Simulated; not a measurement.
# MgF2 (Sellaite, P4_2/mnm): zone-centre modes under pressure, part 2 of 2

Aim: how do the optical modes of MgF2 (Sellaite, P4_2/mnm) move with volume?

DFT LDA, scalar-relativistic, plane waves, PAW; PAW set soft_1.

So far, mean high-frequency dielectric constant: step 4 (modes at rest) 2.06; step 6 (volume ratio 1.06) 2.05.

## Step 8: Zone-centre modes of the member: 0.9 times the volume at rest (continued)

Without the LO-TO term. Patterns of degenerate modes are one choice out of their space. The modes at Γ (shares of kinetic energy by element, %) (negative means imaginary):

| mode | frequency (cm⁻¹) | symmetry | F % | Mg % |
| --- | --- | --- | --- | --- |
| 1 | -79.8 | B1g | 100 | 0 |
| 2 | 0.0 | acoustic | 61 | 39 |
| 3 | 0.0 | acoustic | 61 | 39 |
| 4 | 0.0 | acoustic | 61 | 39 |
| 5 | 199.6 | B1u | 49 | 51 |
| 6 | 229.7 | Eu | 74 | 26 |
| 7 | 229.7 | Eu | 74 | 26 |
| 8 | 305.1 | A2g | 100 | 0 |
| 9 | 360.1 | Eg | 100 | 0 |
| 10 | 360.1 | Eg | 100 | 0 |
| 11 | 478.5 | Eu | 5 | 95 |
| 12 | 478.5 | Eu | 5 | 95 |
| 13 | 505.1 | A2u | 39 | 61 |
| 14 | 517.4 | A1g | 100 | 0 |
| 15 | 541.8 | B1u | 51 | 49 |
| 16 | 605.2 | Eu | 60 | 40 |
| 17 | 605.2 | Eu | 60 | 40 |
| 18 | 612.3 | B2g | 100 | 0 |

Displacements in mode 1 (-79.8 cm⁻¹), the largest set to 1:
```
F1  -1.00  1.00  0.00
F2   1.00  1.00  0.00
F3   1.00 -1.00  0.00
F4  -1.00 -1.00  0.00
Mg5  0.00  0.00  0.00
Mg6  0.00  0.00  0.00
```

Displacements in mode 9 (360.1 cm⁻¹), the largest set to 1:
```
F1   0.00  0.00 -1.00
F2   0.00  0.00  0.00
F3   0.00  0.00  1.00
F4   0.00  0.00  0.00
Mg5  0.00  0.00  0.00
Mg6  0.00  0.00  0.00
```

Transverse modes; imaginary modes are left out. Infrared lines, with heights relative to the strongest:

```
position (cm⁻¹)  label  relative intensity
            200    B1u                 0.0
            230     Eu                  43
            305    A2g                 0.0
            360     Eg                 0.0
            478     Eu                 1.8
            505    A2u                  79
            517    A1g                 0.0
            542    B1u                 0.0
            605     Eu                 100
            612    B2g                 0.0
```

Without the LO-TO term the lowest optical mode is imaginary, 79.8i cm⁻¹, so the energy falls along it, and the highest lies at 612.3 cm⁻¹.

## Step 9: The series together

The members are set side by side, also those not shown above.

Each row is one cell with its response, relaxed at fixed volume as far as symmetry leaves anything free; energies are extrapolated to zero smearing, and E0 is that at rest; the axis is the Cartesian z axis of the cell; imaginary frequencies occur in the series; shape and atoms are relaxed in each cell where symmetry leaves them free. State of the crystal along the series:

| volume ratio | V (Å³/atom) | pressure (GPa) | E - E0 (meV/atom) | first cell vector (Å) | third cell vector (Å) | gap on mesh (eV) | ε∞ along the axis | ε∞ across the axis, mean | ε0 along the axis | ε0 across the axis, mean | largest Born charge in size, a third of the trace (e) | top mode with the field, highest of q along x, y and z (cm⁻¹) |
| --- | --- | --- | --- | --- | --- | --- | --- | --- | --- | --- | --- | --- |
| 0.9 | 9.387 | 14.84 | 43.88 | 4.389 | 2.924 | 7.856 | 2.103 | 2.065 | - | - | 1.961 | 734.3 |
| 0.92 | 9.596 | 11.18 | 26.99 | 4.423 | 2.943 | 7.688 | 2.099 | 2.061 | - | - | 1.968 | 711.7 |
| 0.94 | 9.805 | 7.908 | 14.58 | 4.457 | 2.961 | 7.527 | 2.095 | 2.057 | - | - | 1.975 | 690.3 |
| 0.96 | 10.01 | 4.975 | 6.242 | 4.491 | 2.979 | 7.372 | 2.091 | 2.053 | 4.345 | 5.462 | 1.981 | 669.9 |
| 0.98 | 10.22 | 2.348 | 1.487 | 4.524 | 2.997 | 7.224 | 2.087 | 2.049 | 4.473 | 5.5 | 1.988 | 650.7 |
| 0.99 | 10.33 | 1.139 | 0.3523 | 4.54 | 3.005 | 7.152 | 2.085 | 2.047 | 4.539 | 5.527 | 1.991 | 641.4 |
| 1 | 10.43 | -0.007391 | 0 | 4.557 | 3.014 | 7.082 | 2.083 | 2.045 | 4.606 | 5.558 | 1.994 | 632.4 |
| 1.02 | 10.64 | -2.116 | 1.388 | 4.59 | 3.03 | 6.945 | 2.079 | 2.042 | 4.743 | 5.637 | 2 | 615.9 |
| 1.04 | 10.85 | -4.003 | 5.401 | 4.623 | 3.046 | 6.814 | 2.076 | 2.038 | 4.884 | 5.74 | 2.006 | 605.1 |
| 1.06 | 11.06 | -5.688 | 11.74 | 4.656 | 3.061 | 6.689 | 2.072 | 2.035 | 5.026 | 5.873 | 2.011 | 595.1 |

Without the LO-TO term; each mode is tracked from rest by its pattern, and modes that stay within 0.3 cm⁻¹ of each other stand once; the 10 lowest of 11 levels; imaginary frequencies occur in the series; shape and atoms are relaxed in each cell where symmetry leaves them free. Optical modes along the series:

| V (Å³/atom) | mode 4 B1g (cm⁻¹) | mode 5 B1u (cm⁻¹) | mode 6 Eu (cm⁻¹) | mode 8 A2g (cm⁻¹) | mode 9 Eg (cm⁻¹) | mode 11 A2u (cm⁻¹) | mode 12 to A1g (cm⁻¹) | mode 13 to Eu (cm⁻¹) | mode 15 B1u (cm⁻¹) | mode 16 Eu (cm⁻¹) |
| --- | --- | --- | --- | --- | --- | --- | --- | --- | --- | --- |
| 9.387 | -79.75 | 199.6 | 229.7 | 305.1 | 360.1 | 505.1 | 517.4 | 478.5 | 541.8 | 605.2 |
| 9.596 | -58.93 | 200.2 | 231.2 | 301.2 | 347.6 | 486.7 | 497.1 | 467.4 | 520.8 | 577.5 |
| 9.805 | -29.3 | 200.6 | 232.6 | 297.5 | 335.7 | 469.2 | 477.7 | 456.6 | 500.7 | 550.7 |
| 10.01 | 38.78 | 200.9 | 233.7 | 293.9 | 324.4 | 452.6 | 459.1 | 446.1 | 481.6 | 524.8 |
| 10.22 | 60.43 | 200.9 | 234.6 | 290.6 | 313.5 | 436.8 | 441.2 | 435.6 | 463.3 | 500.2 |
| 10.33 | 68.17 | 200.8 | 235 | 288.9 | 308.3 | 429.2 | 432.5 | 430.2 | 454.5 | 488.4 |
| 10.43 | 74.82 | 200.7 | 235.3 | 287.3 | 303.2 | 421.9 | 424 | 424.6 | 445.9 | 477 |
| 10.64 | 85.88 | 200.4 | 235.9 | 284.1 | 293.4 | 407.8 | 407.6 | 412.2 | 429.5 | 456.1 |
| 10.85 | 94.77 | 200 | 236.3 | 281.1 | 284.1 | 394.5 | 391.8 | 397 | 413.9 | 438.8 |
| 11.06 | 102.1 | 199.3 | 236.6 | 278.1 | 275.3 | 382.1 | 376.7 | 378.3 | 399.1 | 425.6 |

From cubic fits (parabolas where under five rows exist) of ln ω and P against ln V through the rows within about 4 % of rest: γ = −d ln ω / d ln V and dω/dP = γ ω / B. Slopes at rest:

| mode | fitted frequency at rest (cm⁻¹) | Grüneisen parameter γ | dω/dP (cm⁻¹/GPa) |
| --- | --- | --- | --- |
| mode 5 B1u | 200.7 | 0.05 | 0.1 |
| mode 6 Eu | 235.3 | -0.14 | -0.29 |
| mode 8 A2g | 287.3 | 0.56 | 1.43 |
| mode 9 Eg | 303.2 | 1.66 | 4.51 |
| mode 11 A2u | 421.9 | 1.72 | 6.52 |
| mode 12 to A1g | 424 | 1.98 | 7.54 |
| mode 13 to Eu | 424.7 | 1.36 | 5.16 |
| mode 15 B1u | 446 | 1.9 | 7.59 |
| mode 16 Eu | 477 | 2.33 | 9.96 |
| mode 18 B2g | 523.8 | 1.5 | 7.07 |

## Step 10: Summary of results

```
members                                                          : 10
highest optical mode at the zone centre (no LO-TO term), at rest : 523.8 cm⁻¹
bulk modulus at rest                                             : 112 GPa
mode 13 to Eu, γ                                                 : 1.36
mode 15 B1u, γ                                                   : 1.90
mode 16 Eu, γ                                                    : 2.33
mode 18 B2g, γ                                                   : 1.50
```

The series spans -5.7 to 14.8 GPa, and the slope at rest gives a bulk modulus of 112 GPa. Among the modes in the table of slopes γ runs from -0.14 (mode 6 Eu) to 2.33 (mode 16 Eu). A negative γ means that the mode softens under pressure. ε∞ along z is 2.08 at rest, with d ln ε∞ / d ln V = -0.09. A mode is imaginary at volume ratio 0.9, 0.92 and 0.94, where this structure is not a minimum. One k mesh and one cutoff serve the ground states and modes of all volumes; the field response picks its own mesh. These are harmonic frequencies at zero temperature: anharmonic shifts, linewidths and thermal expansion are left out. The PAW files were made for PBE; the program adapts parts of them to the functional of the run, but their partial waves stay those of PBE, an approximation that was not tested in this session. Only the zone centre was solved, so an instability at another wavevector cannot show here.

Measured cost of this study's runs, whether or not they are used above (LDA, MgF2, 6 atoms, k-mesh 8×8×8, cutoff 420 eV), all on 4 threads of Intel Xeon 6975P-C (Granite Rapids), shared host:

| run | runs | wall time |
| --- | --- | --- |
| cell relaxation | 7 | 3.3 to 6.2 s each |
| DFPT phonons | 8 | 40 to 45 s each |

[Logs are printed without paths, hosts, clocks, repeated set-up lines and the standing remarks that a program may print on its own settings, such as how far it seeks lower states.]

[Hosts, paths, dates, database ids (printed as entryN), source tags and the programs' standing remarks are cut or masked in the printed files.]
